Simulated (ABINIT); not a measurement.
# WO3 (Pm-3m): G0W0 with ABINIT, start to end, part 2 of 3

How does a plane-wave GW calculation on WO3 (Pm-3m) run from the first input to the gap?

ABINIT 10.8.3; LDA and many-body steps on it, plane waves. Known limits of the many-body steps: not at the basis limit; no spin-orbit coupling; coarse k mesh.

So far. Step 2 (Ground state): The gap is indirect, with the least direct gap 1.06 eV higher.

### Step 3. Bands along the symmetry lines

Level of this step: DFT, LDA, plane waves, norm-conserving pseudopotentials (ABINIT).

The cheap functional maps the bands first; the places of the edges decide which points the dearer methods must see.

The input, run.abi:

```
acell 3*1.0 Angstrom
rprim 
  3.806204750000 0.000000000000 0.000000000000
  0.000000000000 3.806204750000 0.000000000000
  0.000000000000 0.000000000000 3.806204750000
ntypat 2
znucl 74 8
natom 4
typat 1 2 2 2
xred 
  0.000000000000 0.000000000000 0.000000000000
  0.000000000000 0.000000000000 0.500000000000
  0.000000000000 0.500000000000 0.000000000000
  0.500000000000 0.000000000000 0.000000000000
pp_dirpath "pseudos"
pseudos "W.upf, O.upf"
ecut 36
iscf -2
irdden 1
kptopt 0
nkpt 50
kpt 
  0.00000000 0.00000000 0.00000000
  0.00000000 0.06250000 0.00000000
  0.00000000 0.12500000 0.00000000
  0.00000000 0.18750000 0.00000000
  0.00000000 0.25000000 0.00000000
  0.00000000 0.31250000 0.00000000
  0.00000000 0.37500000 0.00000000
  0.00000000 0.43750000 0.00000000
  0.00000000 0.50000000 0.00000000
  0.06250000 0.50000000 0.00000000
  0.12500000 0.50000000 0.00000000
  0.18750000 0.50000000 0.00000000
  0.25000000 0.50000000 0.00000000
  0.31250000 0.50000000 0.00000000
  0.37500000 0.50000000 0.00000000
  0.43750000 0.50000000 0.00000000
  0.50000000 0.50000000 0.00000000
  0.43750000 0.43750000 0.00000000
  0.37500000 0.37500000 0.00000000
  0.31250000 0.31250000 0.00000000
  0.25000000 0.25000000 0.00000000
  0.18750000 0.18750000 0.00000000
  0.12500000 0.12500000 0.00000000
  0.06250000 0.06250000 0.00000000
  0.00000000 0.00000000 0.00000000
  0.06250000 0.06250000 0.06250000
  0.12500000 0.12500000 0.12500000
  0.18750000 0.18750000 0.18750000
  0.25000000 0.25000000 0.25000000
  0.31250000 0.31250000 0.31250000
  0.37500000 0.37500000 0.37500000
  0.43750000 0.43750000 0.43750000
  0.50000000 0.50000000 0.50000000
  0.43750000 0.50000000 0.43750000
  0.37500000 0.50000000 0.37500000
  0.31250000 0.50000000 0.31250000
  0.25000000 0.50000000 0.25000000
  0.18750000 0.50000000 0.18750000
  0.12500000 0.50000000 0.12500000
  0.06250000 0.50000000 0.06250000
  0.00000000 0.50000000 0.00000000
  0.50000000 0.50000000 0.50000000
  0.50000000 0.50000000 0.43750000
  0.50000000 0.50000000 0.37500000
  0.50000000 0.50000000 0.31250000
  0.50000000 0.50000000 0.25000000
  0.50000000 0.50000000 0.18750000
  0.50000000 0.50000000 0.12500000
  0.50000000 0.50000000 0.06250000
  0.50000000 0.50000000 0.00000000
istwfk *1
nband 27
nbdbuf 6
tolwfr 1e-07
nstep 50
prtwf 0
prtvol 0
indata_prefix "in"
outdata_prefix "out"
tmpdata_prefix "tmp"
```

Command:

```sh
$ OMP_NUM_THREADS=1 mpirun -n 4 abinit run.abi > log
```

Numbers of over 12 decimals in the logs are rounded to 6 here.

Log:

```text
.Version 10.8.3 of ABINIT. v10.8.2 released Aug 2026.

 Symmetries : space group Pm -3 m (#221); Bravais cP (primitive cubic)
[... echo of the input left out ...]
== DATASET  1 ==================================================================
-   mpi_nproc: 4, omp_nthreads: 1 (-1 if OMP is not activated)

--- !DatasetInfo
iteration_state: {dtset: 1, }
dimensions: {natom: 4, nkpt: 50, mband: 27, nsppol: 1, nspinor: 1, nspden: 1, mpw: 3887, }
cutoff_energies: {ecut:  36.0, pawecutdg:  -1.0, }
electrons: {nelect:   3.20000000E+01, charge:   0.00000000E+00, occopt:   1.00000000E+00, tsmear:   1.00000000E-02, }

 Real(R)+Recip(G) space primitive vectors, cartesian coordinates (Bohr,Bohr^-1):
 R(1)=  7.1926846  0.0000000  0.0000000  G(1)=  0.1390301  0.0000000  0.0000000
 R(2)=  0.0000000  7.1926846  0.0000000  G(2)=  0.0000000  0.1390301  0.0000000
 R(3)=  0.0000000  0.0000000  7.1926846  G(3)=  0.0000000  0.0000000  0.1390301
 Unit cell volume ucvol=  3.7211146E+02 bohr^3
 Angles (23,13,12)=  9.00000000E+01  9.00000000E+01  9.00000000E+01 degrees

 getcut: wavevector=  0.0000  0.0000  0.0000  ngfft=  40  40  40
         ecut(hartree)=     36.000   => boxcut(ratio)=   2.05898

--- Pseudopotential description ------------------------------------------------
- W Generated using ONCVPSP code by D. R. Hamann
- 74.00000  14.00000  180309                  znucl, zion, pspdat
12 -1012 3 -1 1380                            pspcod,pspxc,lmax,lloc,mmax
     nproj     2     2     2     2
  pspatm : epsatm=   11.27607432
         --- l  ekb(1:nproj) -->
             0   13.067706    1.861453
             1    9.142164    1.419943
             2    4.508223    0.515609
[...]
pspatm: atomic psp has been read  and splines computed

- O Generated using ONCVPSP code by D. R. Hamann
-  8.00000   6.00000  201201                  znucl, zion, pspdat
12 -1012 2 -1 926                             pspcod,pspxc,lmax,lloc,mmax
     nproj     2     2     1     0
  pspatm : epsatm=    6.27558587
         --- l  ekb(1:nproj) -->
[...]
2   -1.033686
 pspatm: atomic psp has been read  and splines computed

--------------------------------------------------------------------------------

================================================================================
 prteigrs : about to open file out_EIG
 Non-SCF case, kpt    1 (  0.00000  0.00000  0.00000), residuals and eigenvalues=
  5.84E-08  1.32E-08  3.22E-08  7.58E-08  8.36E-08  5.26E-08  9.31E-08  2.90E-08
  4.37E-08  3.70E-08  1.84E-08  6.20E-08  5.41E-08  1.83E-08  2.05E-08  3.80E-08
  2.87E-08  8.51E-08  5.83E-08  3.61E-08  3.07E-08  1.71E-08  6.28E-08  3.47E-07
[...]
-2.6210E+00 -1.3049E+00 -1.3049E+00 -1.3049E+00 -5.3834E-01 -5.0744E-01
 -5.0744E-01  1.2308E-02  1.2308E-02  1.2308E-02  8.4199E-02  8.4199E-02
[...]
Non-SCF case, kpt    3 (  0.00000  0.12500  0.00000), residuals and eigenvalues=
[...]
Non-SCF case, kpt   49 (  0.50000  0.50000  0.06250), residuals and eigenvalues=
[...]
Non-SCF case, kpt   50 (  0.50000  0.50000  0.00000), residuals and eigenvalues=
[...]
4.4301E-02  5.6534E-02  5.6534E-02  1.2705E-01  2.7753E-01  2.7753E-01
  3.2727E-01  3.8839E-01  5.0678E-01  5.7263E-01  5.7263E-01  5.8559E-01
[...]
--- !ResultsGS
iteration_state: {dtset: 1, }
comment   : Summary of ground state results
lattice_vectors:
- [  7.1926846,   0.0000000,   0.0000000, ]
- [  0.0000000,   7.1926846,   0.0000000, ]
- [  0.0000000,   0.0000000,   7.1926846, ]
lattice_lengths: [   7.19268,    7.19268,    7.19268, ]
lattice_angles: [ 90.000,  90.000,  90.000, ] # degrees, (23, 13, 12)
lattice_volume:   3.7211146E+02
convergence: {deltae:  0.000E+00, res2:  0.000E+00, residm:  9.944E-08, diffor:  0.000E+00, }
etotal    :  -1.25525933E+02
entropy   :   0.00000000E+00
fermie    :   1.27486584E-01
cartesian_stress_tensor: null
pressure_GPa: null
xred      :
- [  0.0000E+00,   0.0000E+00,   0.0000E+00,  W]
- [  0.0000E+00,   0.0000E+00,   5.0000E-01,  O]
- [  0.0000E+00,   5.0000E-01,   0.0000E+00,  O]
- [  5.0000E-01,   0.0000E+00,   0.0000E+00,  O]
cartesian_forces: null
force_length_stats: {min: null, max: null, mean: null, }

 Integrated electronic density in atomic spheres:
 ------------------------------------------------
 Atom  Sphere_radius  Integrated_density
[...]
================================================================================

 ----iterations are completed or convergence reached----

 Mean square residual over all n,k,spin=   45.845E-09; max=  99.436E-09
 reduced coordinates (array xred) for    4 atoms
[...]
cartesian coordinates (angstrom) at end:
    1      0.000000     0.000000     0.000000
    2      0.000000     0.000000     1.903102
    3      0.000000     1.903102     0.000000
    4      1.903102     0.000000     0.000000
 length scales=  1.889726125908  1.889726125908  1.889726125908 bohr
              =  1.000000000000  1.000000000000  1.000000000000 angstroms
 prteigrs : about to open file out_EIG
 Eigenvalues (hartree) for nkpt=  50  k points:
 kpt#   1, nband= 27, wtk=  1.00000, kpt=  0.0000  0.0000  0.0000 (reduced coord)
[...]
kpt#   2, nband= 27, wtk=  1.00000, kpt=  0.0000  0.0625  0.0000 (reduced coord)
[...]
kpt#   3, nband= 27, wtk=  1.00000, kpt=  0.0000  0.1250  0.0000 (reduced coord)
[...]
kpt#  49, nband= 27, wtk=  1.00000, kpt=  0.5000  0.5000  0.0625 (reduced coord)
[...]
0.65427    0.68351    0.72816
 kpt#  50, nband= 27, wtk=  1.00000, kpt=  0.5000  0.5000  0.0000 (reduced coord)
[...]
-0.12532   -0.07623   -0.00235   -0.00235    0.04430    0.05653    0.05653    0.12705
   0.27753    0.27753    0.32727    0.38839    0.50678    0.57263    0.57263    0.58559
   0.65341    0.68715    0.72558

== END DATASET(S) ==============================================================
================================================================================

 -outvars: echo values of variables after computation  --------
            nband          27
             nkpt          50
          spgroup         221
 [... the other variables as echoed above ...]

 Calculation completed.
```

It took 25 s on 4 MPI ranks of Arm Neoverse V1, shared host; peak memory 0.32 GiB.

This step gave:

| Quantity | Value |
| --- | --- |
| gap | 0.5374 eV |
| k of the valence top | 0.5, 0.5, 0.5 |
| k of the conduction bottom | 0, 0, 0 |
| least direct gap | 1.602 eV |

The gap is 0.537 eV, as in the run before at this level.

Electronic bands along the path, in eV, zero at the top of the highest filled band:

| point | band 13 | band 14 | band 15 | band 16 | band 17 | band 18 | band 19 | band 20 |
| --- | --- | --- | --- | --- | --- | --- | --- | --- |
| Γ | -1.18 | -1.06 | -1.06 | -1.06 | 0.54 | 0.54 | 0.54 | 5.64 |
| halfway | -2.09 | -1.33 | -1.09 | -1.09 | 0.57 | 2.57 | 2.57 | 5.65 |
| X | -2.49 | -1.48 | -1.08 | -1.08 | 0.59 | 4.06 | 4.06 | 5.66 |
| halfway | -2.06 | -2.01 | -1.68 | -0.59 | 2.59 | 4.07 | 4.58 | 6.79 |
| M | -2.26 | -1.93 | -1.93 | -0.01 | 4.08 | 4.08 | 5.44 | 7.10 |
| halfway | -1.96 | -1.76 | -1.70 | -0.75 | 2.49 | 2.66 | 3.43 | 6.60 |
| Γ | -1.18 | -1.06 | -1.06 | -1.06 | 0.54 | 0.54 | 0.54 | 5.64 |
| halfway | -3.99 | -0.92 | -0.92 | -0.62 | 3.25 | 3.54 | 3.54 | 8.88 |
| R | -5.44 | 0.00 | 0.00 | 0.00 | 5.46 | 5.46 | 5.46 | 8.74 |
| halfway | -3.99 | -0.81 | -0.80 | -0.47 | 3.45 | 4.52 | 4.68 | 9.26 |
| X | -2.49 | -1.48 | -1.08 | -1.08 | 0.59 | 4.06 | 4.06 | 5.66 |
| jump to R | -5.44 | 0.00 | 0.00 | 0.00 | 5.46 | 5.46 | 5.46 | 8.74 |
| halfway | -4.76 | -0.62 | -0.62 | -0.01 | 4.61 | 4.61 | 5.45 | 9.43 |
| M | -2.26 | -1.93 | -1.93 | -0.01 | 4.08 | 4.08 | 5.44 | 7.10 |

### Step 4. Empty states on the mesh, 4×4×4 mesh, 1025 bands

The sums over transitions need many empty states on a uniform mesh; this step solves for them.

The input, run.abi:

```
acell 3*1.0 Angstrom
rprim 
  3.806204750000 0.000000000000 0.000000000000
  0.000000000000 3.806204750000 0.000000000000
  0.000000000000 0.000000000000 3.806204750000
ntypat 2
znucl 74 8
natom 4
typat 1 2 2 2
xred 
  0.000000000000 0.000000000000 0.000000000000
  0.000000000000 0.000000000000 0.500000000000
  0.000000000000 0.500000000000 0.000000000000
  0.500000000000 0.000000000000 0.000000000000
pp_dirpath "pseudos"
pseudos "W.upf, O.upf"
ecut 36
ngkpt 4 4 4
nshiftk 1
shiftk 0 0 0
kptopt 1
chksymbreak 0
irdden 1
istwfk *1
nband 1025
prtvol 0
optdriver 6
gwr_task "HDIAGO"
paral_kgb 0
occopt 1
indata_prefix "in"
outdata_prefix "out"
tmpdata_prefix "tmp"
```

Log:

```text
[banner, memory and clock lines left out]
.Version 10.8.3 of ABINIT. v10.8.2 released Aug 2026.

 Symmetries : space group Pm -3 m (#221); Bravais cP (primitive cubic)
[... echo of the input left out ...]
== DATASET  1 ==================================================================
-   mpi_nproc: 4, omp_nthreads: 1 (-1 if OMP is not activated)

--- !DatasetInfo
iteration_state: {dtset: 1, }
dimensions: {natom: 4, nkpt: 10, mband: 1025, nsppol: 1, nspinor: 1, nspden: 1, mpw: 3887, }
cutoff_energies: {ecut:  36.0, pawecutdg:  -1.0, }
electrons: {nelect:   3.20000000E+01, charge:   0.00000000E+00, occopt:   1.00000000E+00, tsmear:   1.00000000E-02, }

.Using double precision arithmetic; gwpc =  8

- Reading GS density from: in_DEN

--- Pseudopotential description ------------------------------------------------
- W Generated using ONCVPSP code by D. R. Hamann
- 74.00000  14.00000  180309                  znucl, zion, pspdat
12 -1012 3 -1 1380                            pspcod,pspxc,lmax,lloc,mmax
     nproj     2     2     2     2
  pspatm : epsatm=   11.27607432
         --- l  ekb(1:nproj) -->
             0   13.067706    1.861453
             1    9.142164    1.419943
             2    4.508223    0.515609
             3   39.053655    1.175392
 pspatm: atomic psp has been read  and splines computed

- O Generated using ONCVPSP code by D. R. Hamann
-  8.00000   6.00000  201201                  znucl, zion, pspdat
12 -1012 2 -1 926                             pspcod,pspxc,lmax,lloc,mmax
     nproj     2     2     1     0
  pspatm : epsatm=    6.27558587
         --- l  ekb(1:nproj) -->
             0    6.026028    0.816167
             1   -4.798959   -1.172522
             2   -1.033686
 pspatm: atomic psp has been read  and splines computed

   9.63290622E+02                                ecore*ucvol(ha*bohr**3)

 Total charge density [el/Bohr^3]
)     Maximum=    9.3561E-01  at reduced coord.    0.5000    0.9500    0.9500
)     Minimum=    3.4363E-04  at reduced coord.    0.5000    0.5000    0.5000
   Integrated=    3.2000E+01

 === KS gaps after direct diagonalization ===
 Indirect band gap semiconductor
 Fundamental gap:     0.538 (eV)
   VBM:     3.469 (eV) at k: [ 5.0000E-01,  5.0000E-01,  5.0000E-01]
   CBM:     4.007 (eV) at k: [ 0.0000E+00,  0.0000E+00,  0.0000E+00]
 Direct gap:         1.602 (eV) at k: [ 0.0000E+00,  0.0000E+00,  0.0000E+00]

== END DATASET(S) ==============================================================

 -outvars: echo values of variables after computation  --------
           etotal      0.0000000000E+00
            nband        1025
             nkpt          10
          spgroup         221
 [... the other variables as echoed above ...]

 Calculation completed.
```

Wall time 2.8 min (4 MPI ranks); peak memory 3.6 GiB; 11 min of CPU time.

Numbers from this step:

| Quantity | Value |
| --- | --- |
| gap | 0.5376 eV |
| k of the valence top | 0.5, 0.5, 0.5 |
| k of the conduction bottom | 0, 0, 0 |
| least direct gap | 1.602 eV |
| k points computed | 10 |
| lowest point of the top converged band, above the valence top | 386.3913 eV |

On this mesh the gap is 0.538 eV.

### Step 5. Screening, 4×4×4 mesh, 706 bands, screening to 390.5 eV

The RPA dielectric matrix is built and inverted for each q.

This step: RPA screening on LDA, plane waves, norm-conserving pseudopotentials.

Changes to run.abi since step 4:

```diff
@@ -22,10 +22,11 @@
 chksymbreak 0
-irdden 1
 istwfk *1
-nband 1025
-prtvol 0
-optdriver 6
-gwr_task "HDIAGO"
-paral_kgb 0
 occopt 1
+irdwfk 1
+optdriver 3
+nband 706
+ecuteps 14.35
+inclvkb 2
+awtr 1
+symchi 1
 indata_prefix "in"
```

Log:

```text
.Version 10.8.3 of ABINIT. v10.8.2 released Aug 2026.

 Symmetries : space group Pm -3 m (#221); Bravais cP (primitive cubic)
[... echo of the input left out ...]
== DATASET  1 ==================================================================
-   mpi_nproc: 4, omp_nthreads: 1 (-1 if OMP is not activated)

--- !DatasetInfo
iteration_state: {dtset: 1, }
dimensions: {natom: 4, nkpt: 10, mband: 706, nsppol: 1, nspinor: 1, nspden: 1, mpw: 3887, }
cutoff_energies: {ecut:  36.0, pawecutdg:  -1.0, }
electrons: {nelect:   3.20000000E+01, charge:   0.00000000E+00, occopt:   1.00000000E+00, tsmear:   1.00000000E-02, }

 SCREENING: Calculation of the susceptibility and dielectric matrices

 Based on a program developped by R.W. Godby, V. Olevano, G. Onida, and L. Reining.
 Incorporated in ABINIT by V. Olevano, G.-M. Rignanese, and M. Torrent.
.Using double precision arithmetic ; gwpc =  8

[... cell and pseudopotentials left out ...]
--------------------------------------------------------------------------------

 ==== K-mesh for the wavefunctions ====
 Number of points in the irreducible wedge :    10
[... list of points left out ...]
 Together with 48 symmetry operations and time-reversal symmetry
 yields    64 points in the full Brillouin Zone.

 ==== Q-mesh for the screening function ====
 Number of points in the irreducible wedge :    10
[... list of points left out ...]
 Together with 48 symmetry operations and time-reversal symmetry
 yields    64 points in the full Brillouin Zone.

 setmesh: FFT mesh size selected  =    32x   32x   32
          total number of points  =        32768

 vcoul_init : cutoff-mode = AUXILIARY_FUNCTION
 q-points for optical limit:   1
     1)      0.000010    0.000020    0.000030

- screening: taking advantage of time-reversal symmetry
- Maximum band index for partially occupied states nbvw = 16
- Remaining bands to be divided among processors   nbcw = 690
- Number of bands treated by each node ~172

 Number of electrons calculated from density =   32.0000; Expected =   32.0000
 average of density, n =  0.085996
 r_s =    1.4054
 omega_plasma =   28.2875 [eV]

 calculating chi0 at frequencies [eV] :
  1    0.000000E+00    0.000000E+00
  2    0.000000E+00    2.828747E+01

--------------------------------------------------------------------------------
  q-point number  1        q = ( 0.000000, 0.000000, 0.000000) [r.l.u.]
--------------------------------------------------------------------------------
[... chi0 elements left out ...]
 For q-point:  0.000010 0.000020 0.000030
  dielectric constant =  16.5171
  dielectric constant without local fields =  17.2745

  Average fulfillment of the sum rule on Im[epsilon] for q-point    1 :     98.33  [%]
[... wings left out ...]
  q-point number  2        q = ( 0.250000, 0.000000, 0.000000) [r.l.u.]
--------------------------------------------------------------------------------
[... chi0 elements left out ...]
  Average fulfillment of the sum rule on Im[epsilon] for q-point    2 :    100.88  [%]

 [... 8 further q-points ...]
```

Elapsed: 39 min, on 4 MPI ranks; peak memory 5.1 GiB; 2.6 h of CPU time.

This step gave:

```yaml
eps_infinity_with_local_fields_on_this_mesh_along_the_program_s_q_direction: 16.52
the_same_without_local_fields: 17.27
plasma_frequency: 28.29 eV
plane_waves_in_the_screening_matrix: 949
```

Local fields lower ε∞ by 4 %. On a Γ-centred mesh this coarse the value itself is usually too large, while a short band sum pulls it down.

(Continued in part 3 of 3.)

[Paths, hosts, dates, memory and timing lines, banners, echoed tables and standing remarks are left out of the program output.]

[Logs are printed without paths, hosts, clocks, repeated set-up lines and the standing remarks that a program may print on its own settings, such as how far it seeks lower states.]

[Runs of the session that timed out or met a known fault of the program may be left out.]

[Hosts, paths, dates, database ids (printed as entryN), source tags and the programs' standing remarks are cut or masked in the printed files.]

[G0W0 gaps are taken among the corrected bands and points alone; a level outside them can change the order at an edge.]

[Where the unnamed code stands beside ABINIT at settings called matched, ABINIT's density can come from a denser mesh and the files from another edition; pairs whose starting gaps differed by over 0.03 eV were left out, so agreement reads better than it is.]
